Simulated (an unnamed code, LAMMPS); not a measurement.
# Glassy 46SiO2-16Al2O3-16BaO-16Li2O-5Sc2O3 (mol %) (121 atoms): cheaper and dearer calculations compared

One fixed geometry of glassy 46SiO2-16Al2O3-16BaO-16Li2O-5Sc2O3 (mol %) (121 atoms) is solved on a ladder of settings. A setting counts as converged where the r.m.s. difference of forces stays under 1 % of the r.m.s. force.

Method: Kohn-Sham DFT, PBE, PAW (set soft_2), plane waves, in the unnamed code.

Most raw output is cut from this account.

**1. Starting point**

The cell holds 121 atoms: 17 Si, 12 Al, 6 Ba, 12 Li, 4 Sc and 70 O. Its edges and angles: a = 11.443 Å, b = 11.443 Å, c = 11.443 Å, α = 90.0°, β = 90.0°, γ = 90.0°. 121 atoms (17 Si, 12 Al, 6 Ba, 12 Li, 4 Sc, 70 O) placed at random at 3.16 g/cm³, melted at 4000 K for 10 ps at fixed volume with the Morse and Coulomb pair potential with partial charges (Pedone, Malavasi, Menziani, Cormack and Segre, J. Phys. Chem. B 110, 11780 (2006)). Quenched from 4000 K to 300 K at 100 K/ps and fixed volume, held 10 ps at zero pressure, then minimised at fixed cell.

Before any run, some limits are plain. The quench rate of 100 K/ps is orders of magnitude faster than experiment, which tends to freeze in extra defects. The starting topology of bonds comes from the classical model, and needn't be the one that DFT or experiment would give. The Brillouin zone is sampled at Γ only, in a cell whose shortest periodic width is 11 Å. Spin–orbit coupling is left out, which matters for the levels of the heavy elements.

**2. The classical run that made the cell**

A classical potential makes the cell, at a small fraction of what the same run would cost in DFT.

This step: classical MD, Morse and Coulomb pair potential with partial charges (Pedone, Malavasi, Menziani, Cormack and Segre, J. Phys. Chem. B 110, 11780 (2006)) (LAMMPS 22 Jul 2025 - Update 4).

in.lmp

```
# melt-quench of Si17Al12Ba6Li12Sc4O70
units metal
atom_style charge
boundary p p p
region box block 0 11.6490 0 11.6490 0 11.6490
create_box 6 box
mass 1 28.0850   # Si
mass 2 26.9815   # Al
mass 3 137.3270   # Ba
mass 4 6.9400   # Li
mass 5 44.9559   # Sc
mass 6 15.9990   # O
create_atoms 1 random 17 200049 NULL overlap 1.5 maxtry 2000
create_atoms 2 random 12 200056 NULL overlap 1.5 maxtry 2000
create_atoms 3 random 6 200063 NULL overlap 1.5 maxtry 2000
create_atoms 4 random 12 200070 NULL overlap 1.5 maxtry 2000
create_atoms 5 random 4 200077 NULL overlap 1.5 maxtry 2000
create_atoms 6 random 70 200084 NULL overlap 1.5 maxtry 2000
pair_style hybrid/overlay pedone 5.5 coul/long 8.0
pair_coeff * * coul/long
pair_coeff 1 6 pedone 0.340554 2.006700 2.100000 1   # Si-O
pair_coeff 2 6 pedone 0.361581 1.900442 2.164818 0.9   # Al-O
pair_coeff 3 6 pedone 0.065011 1.547596 3.393410 5   # Ba-O
pair_coeff 4 6 pedone 0.001114 3.429506 2.681360 1   # Li-O
pair_coeff 5 6 pedone 0.000333 3.144445 3.200000 2.6   # Sc-O
pair_coeff 6 6 pedone 0.042395 1.379316 3.618701 22   # O-O
set type 1 charge 2.4
set type 2 charge 1.8
set type 3 charge 1.2
set type 4 charge 0.6
set type 5 charge 1.8
set type 6 charge -1.2
kspace_style pppm 1.0e-4
neigh_modify delay 0 every 1 check yes
# [... 22 lines left out ...]
thermo 1666
fix md all npt temp 300 300 0.2 iso 0 0 2
run 5000 post no
unfix md
thermo 100
min_style cg
minimize 0 1e-3 2000 20000
write_dump all custom glass.dump id type xs ys zs modify sort id
```

Run with:

```
$ lmp -in in.lmp -log none -nocite
```

**3. Plane-wave single point**

The first run fixes the reference, at a cutoff of 420 eV.

input.yaml

```yaml
crystal:
  lattice:
    - [11.44255, 0.0, 0.0]
    - [0.0, 11.44255, 0.0]
    - [0.0, 0.0, 11.44255]
  atoms:
    - { symbol: Si, position: [0.02569, 0.46307, 0.06639] }
    - { symbol: Si, position: [0.81093, 0.73189, 0.96655] }
    - { symbol: Si, position: [0.36018, 0.26592, 0.05162] }
    - { symbol: Si, position: [0.02256, 0.10772, 0.29247] }
    - { symbol: Si, position: [0.38569, 0.54271, 0.02776] }
    - { symbol: Si, position: [0.27066, 0.69877, 0.45746] }
    - { symbol: Si, position: [0.58953, 0.40378, 0.2959] }
    - { symbol: Si, position: [0.76186, 0.40138, 0.49876] }
    - { symbol: Si, position: [0.93305, 0.43812, 0.81805] }
    - { symbol: Si, position: [0.46494, 0.98576, 0.31712] }
    - { symbol: Si, position: [0.23002, 0.94039, 0.57121] }
    - { symbol: Si, position: [0.27683, 0.86094, 0.01391] }
    - { symbol: Si, position: [0.28155, 0.55487, 0.78843] }
    - { symbol: Si, position: [0.36724, 0.17092, 0.47754] }
    - { symbol: Si, position: [0.08649, 0.27329, 0.66753] }
    - { symbol: Si, position: [0.83328, 0.05258, 0.1096] }
    - { symbol: Si, position: [0.82309, 0.82158, 0.23237] }
    - { symbol: Al, position: [0.77875, 0.87598, 0.73403] }
    - { symbol: Al, position: [0.08607, 0.55154, 0.61441] }
    - { symbol: Al, position: [0.21526, 0.2952, 0.2829] }
    - { symbol: Al, position: [0.67566, 0.8379, 0.46398] }
    - { symbol: Al, position: [0.68497, 0.34315, 0.75836] }
    - { symbol: Al, position: [0.63788, 0.50586, 0.92778] }
    - { symbol: Al, position: [0.47355, 0.03514, 0.04349] }
    - { symbol: Al, position: [0.6318, 0.25073, 0.08079] }
    - { symbol: Al, position: [0.57097, 0.07055, 0.80098] }
    - { symbol: Al, position: [0.19862, 0.88456, 0.27749] }
    - { symbol: Al, position: [0.85734, 0.62896, 0.61489] }
    - { symbol: Al, position: [0.34578, 0.52105, 0.28559] }
    - { symbol: Ba, position: [0.53455, 0.7798, 0.79579] }
    - { symbol: Ba, position: [0.9894, 0.55813, 0.33408] }
    - { symbol: Ba, position: [0.85064, 0.14297, 0.83684] }
    [... 83 atom lines left out ...]
    - { symbol: O, position: [0.51261, 0.57539, 0.98187] }
    - { symbol: O, position: [0.28876, 0.5605, 0.92891] }
    - { symbol: O, position: [0.08374, 0.58144, 0.11075] }
    - { symbol: O, position: [0.45325, 0.4198, 0.30153] }
    - { symbol: O, position: [0.1187, 0.01236, 0.27497] }
    - { symbol: O, position: [0.21577, 0.44811, 0.30026] }
kpoints:
  mp_grid: { grid: [1, 1, 1] }
hamiltonian:
  xc: pbe
scf:
  occupations: { method: fermi_dirac, width: 0.05 }
output:
  forces: true
  stress: true
  populations: true
  dos:
    method: { smearing: { sigma: 0.1 } }
    de: 0.1
    projected: { site_lists: { Al: [Al], Ba: [Ba], Li: [Li], O: [O], Sc: [Sc] } }
  eigenvalues: true
  write_density: true
  write_potential: true
  volumetric_format: npy
  elf: true
```

Run with:

```
$ dft run input.yaml --threads 8 --pin off --max-ram 15872MiB --backend cpu --events-out ev --progress --plain --runs-dir out
```

It took 16 s on 8 threads of Arm Neoverse V2, shared host; peak memory 2.3 GiB; 2 min of CPU time.

Read from the output:

- free energy: -103833.4386 eV
- free energy per atom: -858.1276 eV/atom
- SCF cycles: 10
- pressure: 7.228 GPa
- r.m.s. force component: 0.8572 eV/Å
- longest force: 3.308 eV/Å
- Fermi energy: 7.259 eV
- gap (highest filled to lowest empty level): 3.048 eV
- spilling of the projection: 0.01121

The r.m.s. force component of 0.86 eV/Å and the pressure of 7.2 GPa set the scale for the differences below.

**4. Own harder PAW set (930 eV)**

The potentials are swapped, which tests an error that a higher cutoff doesn't remove. The valence count goes from 664 to 760 electrons, so the frozen core changes too. Besides, the cutoff goes from 420 to 930 eV.

This step: Kohn-Sham DFT, PBE, PAW (dft set), plane waves (unnamed code).

input.yaml, the sections that differ from step 3:

```yaml
hamiltonian:
  xc: pbe
  pseudopotentials: { kind: paw, source: dft }
output:
  forces: true
  stress: true
  populations: true
  dos:
    method: { smearing: { sigma: 0.08 } }
    de: 0.1
    projected: { site_lists: { Al: [Al], Ba: [Ba], Li: [Li], O: [O], Sc: [Sc] } }
  eigenvalues: true
# crystal, kpoints, scf: as in step 3
```

It took 55 s on 8 threads; peak memory 7.2 GiB.

Keys that differ from the reference: hamiltonian.pseudopotentials.kind = "paw" and hamiltonian.pseudopotentials.source = "dft".

Forces differ from the reference by 5.8 meV/Å r.m.s., 0.68 % of their size; the pressure by -0.034 GPa. It took 55 s and 12 cycles; the reference's time can't be set against it, since the two runs asked for unlike analyses.

**5. Spin polarised**

Spin is switched on, but no starting moments are typed.

This step: Kohn-Sham DFT, PBE, PAW (set soft_2), plane waves (unnamed code).

input.yaml, the sections that differ from step 4:

```yaml
hamiltonian:
  xc: pbe
output:
  forces: true
  stress: true
  populations: true
  dos:
    method: { smearing: { sigma: 0.1 } }
    de: 0.1
    projected: { site_lists: { Al: [Al], Ba: [Ba], Li: [Li], O: [O], Sc: [Sc] } }
  eigenvalues: true
magnetization:
  spin_polarized: true
# crystal, kpoints, scf: as in step 4
```

It took 26 s on 8 threads; peak memory 3.5 GiB.

The program notes that spin was on with no starting moments.

Forces differ from the reference by 0.016 meV/Å r.m.s., 0.0018 % of their size. It took 26 s and 18 cycles; the reference's time can't be set against it, since the two runs asked for unlike analyses. The run ended on the unpolarised solution; from a start without moments that doesn't show that none is preferred.

Numbers from this run:

```yaml
free_energy: -103833.4386 eV
free_energy_per_atom: -858.1276 eV/atom
scf_cycles: 18
pressure: 7.228 GPa
r_m_s_force_component: 0.8573 eV/Å
longest_force: 3.308 eV/Å
fermi_energy: 7.259 eV
spacing_of_highest_filled_and_lowest_empty_level: 3.048 eV
spilling_of_the_projection: 0.01121
```

Length of the force by element and coordination:

```tsv
element	coordination	atoms	mean length of the force (eV/Å)	spread	least	most
Al	all	12	0.966	0.322	0.524	1.55
Ba	all	6	0.544	0.175	0.370	0.845
Ba	6	1	0.390	0	0.390	0.390
Ba	8	4	0.612	0.179	0.370	0.845
Ba	9	1	0.428	0	0.428	0.428
Li	all	12	0.456	0.208	0.0639	0.865
Li	3	2	0.232	0.168	0.0639	0.400
Li	4	9	0.516	0.190	0.304	0.865
Li	5	1	0.361	0	0.361	0.361
O	all	70	1.63	0.64	0.221	3.31
O	2	11	1.32	0.433	0.221	1.85
O	3	30	1.64	0.591	0.733	3.31
O	4	25	1.71	0.643	0.415	2.96
O	5	4	1.99	1.01	0.305	2.83
Sc	all	4	1.05	0.240	0.694	1.29
Sc	5	2	0.971	0.276	0.694	1.25
Sc	6	2	1.12	0.165	0.958	1.29
Si	all	17	1.20	0.542	0.0485	2.39
```

Löwdin charges by element and coordination (they lack the spilled electrons, 0.062 e an atom on average):

```tsv
element	coordination	atoms	mean charge (e)	spread	least	most
Al	all	12	1.25	0.0645	1.14	1.34
Ba	all	6	1.93	0.0243	1.89	1.96
Ba	6	1	1.89	0	1.89	1.89
Ba	8	4	1.93	0.0133	1.91	1.94
Ba	9	1	1.96	0	1.96	1.96
Li	all	12	0.779	0.014	0.759	0.808
Li	3	2	0.783	0.0044	0.779	0.787
Li	4	9	0.778	0.0158	0.759	0.808
Li	5	1	0.780	0	0.780	0.780
O	all	70	-0.886	0.0675	-1.08	-0.780
O	2	11	-0.818	0.0214	-0.854	-0.786
O	3	30	-0.87	0.0492	-0.982	-0.780
O	4	25	-0.922	0.0659	-1.08	-0.832
O	5	4	-0.976	0.0516	-1.04	-0.923
Sc	all	4	1.27	0.0251	1.24	1.31
Sc	5	2	1.27	0.0014	1.26	1.27
Sc	6	2	1.27	0.0352	1.24	1.31
Si	all	17	1.68	0.0392	1.61	1.75
```

States in the cell by windows of 1 eV, zero at the Fermi level; the larger projections on atomic orbitals stand beside the total:

```tsv
from (eV)	to (eV)	total up	total down	O p	Sc d	Ba p
-14	-13	11.6	11.6	0.7	0.0	21.9
-13	-12	6.4	6.4	0.4	0.0	11.9
-12	-11	0.0	0.0	0.0	0.0	0.0
-11	-10	6.9	6.9	9.4	0.0	0.1
-10	-9	5.2	5.2	7.3	0.0	0.0
-9	-8	10.8	10.8	16.2	0.0	0.1
-8	-7	17.6	17.6	27.1	0.3	0.1
-7	-6	23.9	23.9	38.1	0.8	0.1
-6	-5	35.1	35.1	59.9	1.2	0.3
-5	-4	42.6	42.6	77.1	1.4	0.3
-4	-3	43.4	43.4	81.4	0.9	0.3
-3	-2	22.5	22.5	42.8	0.3	0.1
-2	-1	2.0	2.0	3.8	0.0	0.0
-1	1	0.0	0.0	0.0	0.0	0.0
1	2	2.8	2.8	0.4	3.9	0.0
2	3	11.0	11.0	1.8	15.3	0.0
3	4	18.0	18.0	2.4	7.3	0.0
4	5	19.5	19.5	2.8	4.4	0.1
```

Between -26 and -14 eV lie 140 more states.

The stored curve holds about 596 of the 664 electrons; the rest, give or take the few that broadening carries across the Fermi level, lie in deeper levels below its range.

Not all projections were asked for or kept, so they needn't add up to the total.

The levels nearest the highest filled one (over half full), pooled over k-points and spins:

```tsv
level less the highest filled one (eV)	occupation
-0.578	1
-0.578	1
-0.382	1
-0.382	1
0	1
0	1
3.05	0
3.05	0
3.26	0
3.26	0
3.47	0
3.47	0
```

**6. Dispersion D4**

Semilocal functionals miss long-range dispersion, so a term for it is added. Such a term doesn't depend on the density, so the levels stay.

This step: Kohn-Sham DFT, PBE+D4, PAW (set soft_2), plane waves (unnamed code).

input.yaml: that of step 5 with these lines changed.

```diff
@@ -11,2 +11,3 @@
   xc: pbe
+  dispersion: d4
 scf:
@@ -18,3 +19,3 @@
   dos:
-    method: { smearing: { sigma: 0.1 } }
+    method: { smearing: { sigma: 0.15 } }
     de: 0.1
@@ -22,3 +23 @@
   eigenvalues: true
-magnetization:
-  spin_polarized: true
```

The job ended after 16 s (8 threads; peak memory 2.3 GiB; 2 min of CPU time).

Forces differ from the reference by 11 meV/Å r.m.s., 1.3 % of their size; the pressure by -2.3 GPa.

**7. Cutoff 500 eV**

A higher cutoff tests whether the basis of the reference is converged. It goes from 420 to 500 eV.

This step: Kohn-Sham DFT, PBE, PAW (set soft_2), plane waves (unnamed code).

input.yaml: that of step 6 with these lines changed.

```diff
@@ -11,3 +11,2 @@
   xc: pbe
-  dispersion: d4
 scf:
@@ -19,3 +18,3 @@
   dos:
-    method: { smearing: { sigma: 0.15 } }
+    method: { smearing: { sigma: 0.1 } }
     de: 0.1
@@ -23 +22,3 @@
   eigenvalues: true
+basis:
+  ecutwfc: "500 eV"
```

Elapsed: 19 s, on 8 threads; peak memory 2.9 GiB.

Forces differ from the reference by 0.56 meV/Å r.m.s., 0.065 % of their size, well within a tolerance of 1 %; the energy by -3.0 meV/atom.

**8. With scf.convergence.dr2_threshold = 1e-08 and scf.n_extra_bands = 4**

Changed here: scf.convergence.dr2_threshold = 1e-08 and scf.n_extra_bands = 4.

input.yaml: that of step 7 with these lines changed.

```diff
@@ -13,2 +13,4 @@
   occupations: { method: fermi_dirac, width: 0.05 }
+  n_extra_bands: 4
+  convergence: { dr2_threshold: 1.0e-08 }
 output:
@@ -22,3 +24 @@
   eigenvalues: true
-basis:
-  ecutwfc: "500 eV"
```

Elapsed: 13 s, on 8 threads; peak memory 2.1 GiB; 91 s of CPU time.

Forces differ from the reference by 0.009 meV/Å r.m.s., 0.001 % of their size, well within a tolerance of 1 %.

**9. All settings compared**

Differences are against the plane-wave reference (Kohn-Sham DFT, PBE, PAW (set soft_2), plane waves), whose r.m.s. force component is 0.857 eV/Å. Energies are set beside the reference only for runs with its functional, potentials and electron count. The program adds a Pulay correction for the finite basis to its stress, so pressure follows the cutoff otherwise than in a code without one. Times are for 8 threads of Arm Neoverse V2, shared host. The reference's time includes ELF and grids, which some other runs skip.

```tsv
run	Δ force, r.m.s. (meV/Å)	share of r.m.s. force (%)	Δ energy (meV/atom)	Δ pressure (GPa)	Δ gap (eV)	cycles	time	host memory (GiB)
reference	-	-	-	-	-	10	16 s	2.3
own harder PAW set (930 eV)	5.82	0.678	-	-0.0341	0.0036	12	55 s	7.2
spin polarised §	0.016	0.0018	0	0	0	18	26 s	3.5
dispersion D4	10.9	1.27	-	-2.3	0	10	16 s	2.3
cutoff 500 eV	0.557	0.0649	-2.96	0.0138	2.0e-4	10	19 s	2.9
scf.convergence.dr2_threshold = 1e-08 and scf.n_extra_bands = 4	0.009	0.001	0	0	0	12	13 s	2.1
```

§ No starting moments were typed, so this run doesn't test for magnetism.

[end of part 1 of 2]

[Logs are printed without paths, hosts, clocks, repeated set-up lines and the standing remarks that a program may print on its own settings, such as how far it seeks lower states.]

[Hosts, paths, dates, database ids (printed as entryN), source tags and the programs' standing remarks are cut or masked in the printed files.]
